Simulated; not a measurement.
# Cd_Ga (+1) in a 72-atom cell of GaN (P6_3mc), part 2 of 2

Aim: the structure, spin and electronic states of Cd_Ga in GaN (P6_3mc) with charge +1. The model is a cell of 72 host atoms with 1 Ga taken out and 1 Cd put in.

Plane-wave PAW DFT, r2SCAN; relaxation and single points of a defect supercell at fixed charge in a uniform background.

So far: Set-up; Geometry, r2SCAN.

**3. Single point**

Level of this step: plane-wave PAW DFT, r2SCAN; single point of a charged defect supercell on the structure relaxed with r2SCAN; PAW set soft_1.

Defect states can disperse in a cell of this size, so the energy is taken again at a 2×2×2 shifted mesh, on the relaxed structure. This run also reports how far each state near the gap is spread.

The sampling is now a 2×2×2 shifted mesh.

qp1.point/input.yaml

```yaml
crystal:
  checkpoint: "../qp1.relax_smeared.run"
  host: checkpoint
total_charge: 1
basis:
  ecutwfc: 500
  xc_grid: 2
hamiltonian:
  xc: r2scan
  pseudopotentials: { kind: paw, paw: { folder: soft_1 } }
kpoints:
  mp_grid: { grid: [2, 2, 2], shift: [0.5, 0.5, 0.5] }
scf:
  occupations: { method: fermi_dirac, width: 0.01 }
  max_iter: 100
output:
  forces: true
  eigenvalues: true
  charged_corrections:
    epsilon: [5.83, 5.83, 6.02]
    static_epsilon: [10.1, 10.1, 11.19]
    defect_position: [0.444444, 0.555556, 0.499553]
  eigenstates: { localisation: true }
  populations: true
  band_densities: [{ bands: [v1, v1] }, { bands: [c1, c1] }]
  write_density: true
  write_potential: true
  volumetric_format: npy
  elf: true
checkpoint:
  read: "../qp1.relax_smeared.run"
  write: "../qp1.point.run"
  compress: false
  write_wavefunctions: false
  write_every: 100000
```

Started as:

```
dft run input.yaml --threads 4 --pin off --max-ram 15073MiB --backend cpu --events-out ev --progress --plain --runs-dir out
```

Numbers of over 12 decimals in the logs are rounded to 6 here.

Output:

```text
[...]
crystal.checkpoint: the structure is that of <dir>, a `relax` run, at its step 7: its result, under r2scan at a charge of 1 e; 72 atoms read, 0 with a starting moment; crystal.structure_sha256 for this input is
[...]
Crystal: 72 atoms, lattice volume = 818.845 Å³
Basis set: ecut = 500 eV, 20899 PW (Γ), exchange–correlation on 144×144×160 points (8 copies of the dense FFT grid, shifted against one another)
Bands: 399, of which v1, the nominal top of the filled ones, is band 327 counted from 1 (326 counted from 0)
Symmetry: 1 space group operations
[...]
k-points: 4 of 8 (time reversal used)
[...]
Stability of the state it starts from, as read at its close in the unpolarized treatment: not read negative (Ritz values of 1 − χ₀K, real part plus size of imaginary part, from 1.0 to 1.2, by its mixing steps under no symmetry)
[...]
SCF iter  23: F=-154833.420217 eV  HF=-154833.420217 eV  |F-HF|=7.01e-8  |Δ(HF+E_count)|=   1.35e-8  Δρ=2.46e-6  dr2=8.29e-8  dr2_τ=7.53e-10  ethr=1.53e-11  ⟨swp⟩=6.0  Hψ=8073  notcnv=0
SCF 1 converged in 23 iterations: F = -154833.420217 eV  dr2 = 8.29e-8
[...]
SCF converged after 23 iterations
Free energy (F): -154833.420217 eV
[...]
Internal energy: -154833.407760 eV  (E = F + TS)
E sigma→0 (E₀):  -154833.413988 eV
Entropy (-TS):   -0.012457 eV (-0.173 meV/atom)
Fermi energy:    9.526586 eV
[...]
--- Forces (eV/Å), atoms counted from 1 ---
  atom   1  Ga     0.05819506     0.02418538     0.02023497
  atom   2  Ga     0.29320678    -0.05354120     0.11904072
  [... 7 atoms left out ...]
  atom  10  Ga    -0.07013900    -0.15433750    -0.06500802
  atom  11  N     -0.13788726     0.19481923    -0.10300314
  [... 14 atoms left out ...]
  atom  26  Ga     0.24365511     0.12759747    -0.10583728
  [... 7 atoms left out ...]
  atom  34  Cd     0.10566042    -0.06178496    -0.05347849
  atom  35  N      0.01679933    -0.00371070     0.12013589
  [... 4 atoms left out ...]
  atom  40  N      0.22982275    -0.15009654     0.12813072
  [... 1 atom left out ...]
  atom  42  Ga     0.10118703     0.18974340    -0.07772295
  atom  43  N     -0.22575616    -0.01384143    -0.11724998
  [... 14 atoms left out ...]
  atom  58  Ga     0.00639833    -0.27188972    -0.09449227
  [... 14 atoms left out ...]
  max |Σ_I F_I| component: 8.34e-3 eV/Å
[...]
F Makov-Payne    = n/a  (the rows are of the electrons' constant alone; dft place-levels tells what screens the charge)
[...]
--- Band table (eV) ---
[...]
[... further k-points left out ...]
--- Löwdin populations: 72 sites ---
  site symbol       q [e]
     0     Ga     12.1368
     1     Ga     12.1634
  [... 7 atoms left out ...]
     9     Ga     12.1663
    10      N      5.8723
  [... 14 atoms left out ...]
    25     Ga     12.1665
  [... 7 atoms left out ...]
    33     Cd     18.4347
    34      N      5.8786
  [... 4 atoms left out ...]
    39      N      5.9113
  [... 1 atom left out ...]
    41     Ga     12.1664
    42      N      5.8712
  [... 14 atoms left out ...]
    57     Ga     12.1665
  [... 14 atoms left out ...]
  spilling = 0.001890 (of n_electrons = 654.000000)
--- Band densities, each state counted as filled ---
  window                                       electrons  max residual (eV)  cut levels
  bands: [v1, v1]                               2.000000             1.4e-8           0
  bands: [c1, c1]                               2.000000             1.0e-5           0
```

Wall time 4.8 min (4 threads of Arm Neoverse V2, shared host); peak memory 7.1 GiB; 19 min of CPU time.

The column dr2 measures how far the density is from self-consistency, as an energy; F and HF (Harris–Foulkes) agree once it is small.

Under r2SCAN at a 2×2×2 shifted mesh the largest force component on this structure is 0.29 eV/Å, so it isn't at rest in these settings.

From eigenstates.tsv, first k-point; energies on the run's zero. The participation number counts the atoms that a state is spread over, of 72; bands count from 0.

| spin | band | energy (eV) | occupation | participation | largest share on | share |
| --- | --- | --- | --- | --- | --- | --- |
| both | 322 | 9.002 | 2.00 | 41.5 | N63 | 0.04 |
| both | 323 | 9.066 | 2.00 | 43.6 | N11 | 0.05 |
| both | 324 | 9.163 | 2.00 | 40.7 | N11 | 0.05 |
| both | 325 | 9.192 | 2.00 | 35.8 | N11 | 0.08 |
| both | 326 | 9.438 | 2.00 | 14.6 | N40 | 0.21 |
| both | 327 | 9.521 | 1.29 | 13.3 | N35 | 0.21 |
| both | 328 | 13.470 | 0.00 | 68.9 | N19 | 0.02 |
| both | 329 | 14.242 | 0.00 | 57.7 | Cd34 | 0.03 |
| both | 330 | 14.289 | 0.00 | 59.4 | N19 | 0.03 |
| both | 331 | 14.601 | 0.00 | 62.9 | Cd34 | 0.03 |
| both | 332 | 14.618 | 0.00 | 63.8 | Ga53 | 0.02 |

Valence electrons by atom (Löwdin), nearest atoms first, with the excess over far atoms of the same element, which can also hold differences between inequivalent host sites (the log counts sites from 0):

| atom | distance from the centre (Å) | electrons | excess |
| --- | --- | --- | --- |
| Cd34 | 0.02 | 18.435 | - |
| N11 | 2.15 | 5.872 | 0.069 |
| N35 | 2.16 | 5.879 | 0.076 |
| N43 | 2.16 | 5.871 | 0.068 |
| N40 | 2.16 | 5.911 | 0.108 |
| Ga10 | 3.19 | 12.166 | 0.030 |
| Ga26 | 3.20 | 12.166 | 0.030 |
| Ga42 | 3.20 | 12.166 | 0.030 |

ELF in the ac plane at fractional y = 0.556, through the centre, with atoms of Ga and N and Cd within 0.45 Å of it. It is the smooth field of the valence electrons, not physical close to the nuclei.

Values, 13 rows by 16 columns, each cell a mean:
```
0.31 0.11 0.12 0.37 0.64 0.44 0.14 0.10 0.25 0.60 0.57 0.21 0.10 0.17 0.49 0.63
0.23 0.10 0.10 0.25 0.40 0.26 0.10 0.10 0.16 0.37 0.37 0.15 0.10 0.13 0.35 0.43
0.21 0.36 0.35 0.20 0.17 0.22 0.50 0.56 0.37 0.17 0.16 0.27 0.37 0.30 0.17 0.17
0.61 0.62 0.65 0.55 0.18 0.46 0.69 0.43 0.72 0.24 0.26 0.74 0.52 0.74 0.36 0.19
0.58 0.68 0.70 0.54 0.11 0.33 0.63 0.63 0.53 0.16 0.24 0.71 0.63 0.73 0.35 0.13
0.20 0.23 0.24 0.19 0.08 0.15 0.29 0.37 0.23 0.10 0.11 0.24 0.23 0.24 0.14 0.11
0.23 0.05 0.06 0.26 0.36 0.20 0.54 0.79 0.33 0.24 0.37 0.16 0.04 0.11 0.37 0.51
0.33 0.16 0.17 0.37 0.50 0.22 0.23 0.29 0.18 0.39 0.52 0.24 0.16 0.19 0.49 0.59
0.13 0.09 0.09 0.14 0.21 0.14 0.10 0.11 0.10 0.19 0.21 0.10 0.09 0.09 0.19 0.24
0.41 0.67 0.66 0.37 0.18 0.29 0.66 0.68 0.54 0.20 0.20 0.52 0.66 0.62 0.26 0.19
0.66 0.51 0.57 0.62 0.17 0.47 0.70 0.40 0.74 0.26 0.28 0.76 0.38 0.71 0.44 0.18
0.37 0.59 0.58 0.32 0.07 0.23 0.54 0.60 0.44 0.11 0.13 0.47 0.61 0.55 0.22 0.07
0.19 0.08 0.09 0.20 0.31 0.22 0.11 0.07 0.17 0.28 0.26 0.16 0.07 0.13 0.23 0.28
```
Columns run along a (9.5 Å), rows up along c (10.4 Å). Atoms in or near the plane, at fractional coordinates: Ga at (0.11, 0.50), N at (0.11, 0.19), Ga at (0.11, 0.00), N at (0.11, 0.69), Cd at (0.44, 0.50), N at (0.45, 0.19), Ga at (0.44, 0.00), N at (0.44, 0.71), Ga at (0.78, 0.50), N at (0.78, 0.19), Ga at (0.78, 0.00), N at (0.78, 0.69).

Electrostatic potential energy in the ac plane at fractional y = 0.556, through the centre, with atoms of Ga and N and Cd within 0.45 Å of it. With pseudopotentials it is smooth inside the atoms' cores, unlike the true potential.

Ten even steps from '0' (-33 eV) to '9' (39 eV), each cell a mean:
```
558974566558974566558975566
555545666555545666555545666
665556666665556666665556666
666666666666666666666666666
566666555566666555566666555
555555544553245544555555544
541025555530015555541025545
530015655641025655630015555
653246666665456666653246666
655455666654445666655455666
556754566532224566556754566
469985566421113566569985566
558974566421123566558975566
555545666543335666555545666
665556666665556666665556666
666666666666666666666666666
566666555566666555566666555
555555544555455544565555544
541025555541025555541025545
530015555630015555530015555
653246666653246666653235666
655455666655455666655455666
556755566556755566556755566
469985566469985566569985566
```
Columns run along a (9.5 Å; values clipped at the 3rd and 97th percentile), rows up along c (10.4 Å). Atoms in or near the plane, at fractional coordinates: Ga at (0.11, 0.50), N at (0.11, 0.19), Ga at (0.11, 0.00), N at (0.11, 0.69), Cd at (0.44, 0.50), N at (0.45, 0.19), Ga at (0.44, 0.00), N at (0.44, 0.71), Ga at (0.78, 0.50), N at (0.78, 0.19), Ga at (0.78, 0.00), N at (0.78, 0.69).

Valence density in the ac plane at fractional y = 0.556, through the centre, with atoms of Ga and N and Cd within 0.45 Å of it. It is the smooth field of the valence electrons, not physical close to the nuclei.

Ten steps, logarithmic in the rise over the least value, from '0' (0 e/Å³) to '9' (32 e/Å³), each cell a mean:
```
137852111137852111137862111
112221111112321111112321111
000000010000000011000000011
000000000000000000000000000
000000000011110000000000000
112221111123432111112221111
134442111235542111134442111
135542100134542100135542100
123431000012321000123431000
012221000012321000012221000
024531000146752000024531000
148962000268974100148972100
137852111257863111137852111
112211111124431111112221111
000000000000100000000000011
000000000000000000000000000
000000000000000000000000000
112221111112221111112221111
134442111134542111134442111
135542100135542100135542100
123431000123431000123431000
012221000012211000012221000
024531000024531000024531000
148962101148962100148972100
```
Columns run along a (9.5 Å), rows up along c (10.4 Å). Atoms in or near the plane, at fractional coordinates: Ga at (0.11, 0.50), N at (0.11, 0.19), Ga at (0.11, 0.00), N at (0.11, 0.69), Cd at (0.44, 0.50), N at (0.45, 0.19), Ga at (0.44, 0.00), N at (0.44, 0.71), Ga at (0.78, 0.50), N at (0.78, 0.19), Ga at (0.78, 0.00), N at (0.78, 0.69).

From the caveats of place-levels on the r2SCAN run of this state at a 2×2×2 shifted mesh, each cut to its opening words:

- charge +1: it parts from the run at its places by a charge that spreads by about 3.4 Å along one vector (1.8 Å or more is wide), by its potential at epsilon [5.83, 5.83, [...]
- charge +1: the host's ions (past the first shell or, of a walk that freed a part, those that it held) aren't shown at rest: they stand up to 0.067 Å off their sites, 1.30 [...]
- charge +1: its displacements don't fall off away from the defect: farther atoms stand 0.012 Å off the host's places

**4. Outcome**

```
charge                                                                 : +1
total moment                                                           : none, the run has no spin polarisation
energy over the lowest state of this charge, uncorrected               : 0.06 eV
energy gained in the first finished relaxation of this state as set up : 3.60 eV, from the randomly displaced start
largest displacement from the ideal sites                              : 0.21 Å
neighbours of Cd34                                                     : N 2.15, N 2.16, N 2.16, N 2.17, Ga 3.19, Ga 3.19, Ga 3.20, Ga 3.20, Ga 3.20, Ga 3.21, Ga 3.21, Ga 3.21, Ga 3.21, Ga 3.23 Å
move of Cd34 off its site                                              : 0.02 Å
states at the filling edge                                             : filled in part
```

What this shows: At charge +1 the cell relaxes by 3.60 eV from its start (a figure that depends in part on that start) in its first finished relaxation; after the last one (r2SCAN) atoms stand up to 0.21 Å from the ideal sites. place-levels (r2SCAN) holds charge +1 at 2 μB (lowest) and 0 μB (0.02 eV over the lowest), and puts (+1/0) at -0.04 eV (with band filling) above the valence top, with a gap of 2.35 eV. Another run of this charge, with another spin or start, lies 0.06 eV lower under r2SCAN at a 2×2×2 shifted mesh, a margin that sampling or further relaxation can turn. The energy fell by 3.602 eV from the randomly displaced start; against the sites as typed, N35 ends farthest off, by 0.21 Å, once the mean shift is taken out. Under r2SCAN at a 2×2×2 shifted mesh, some levels at the filling edge are filled in part, under a smearing of 0.01 eV. Fixed occupations did not converge here, and a width of 0.01 eV did. What this leaves open: r2SCAN makes the gap too small and tends to spread out bound carriers; spin–orbit coupling, which can matter with heavy atoms, is left out; force components of up to 0.29 eV/Å remain in a run at the final settings.

[Logs are printed without paths, hosts, clocks, repeated set-up lines and the standing remarks that a program may print on its own settings, such as how far it seeks lower states.]

[Hosts, paths, dates, database ids (printed as entryN), source tags and the programs' standing remarks are cut or masked in the printed files.]

[A defect's name tells the site on which it was built; relaxed atoms can leave that site.]

[For some hosts the program warned that the k-mesh of the response run may be too coarse for force constants and the static dielectric constant; such warnings are not shown here.]
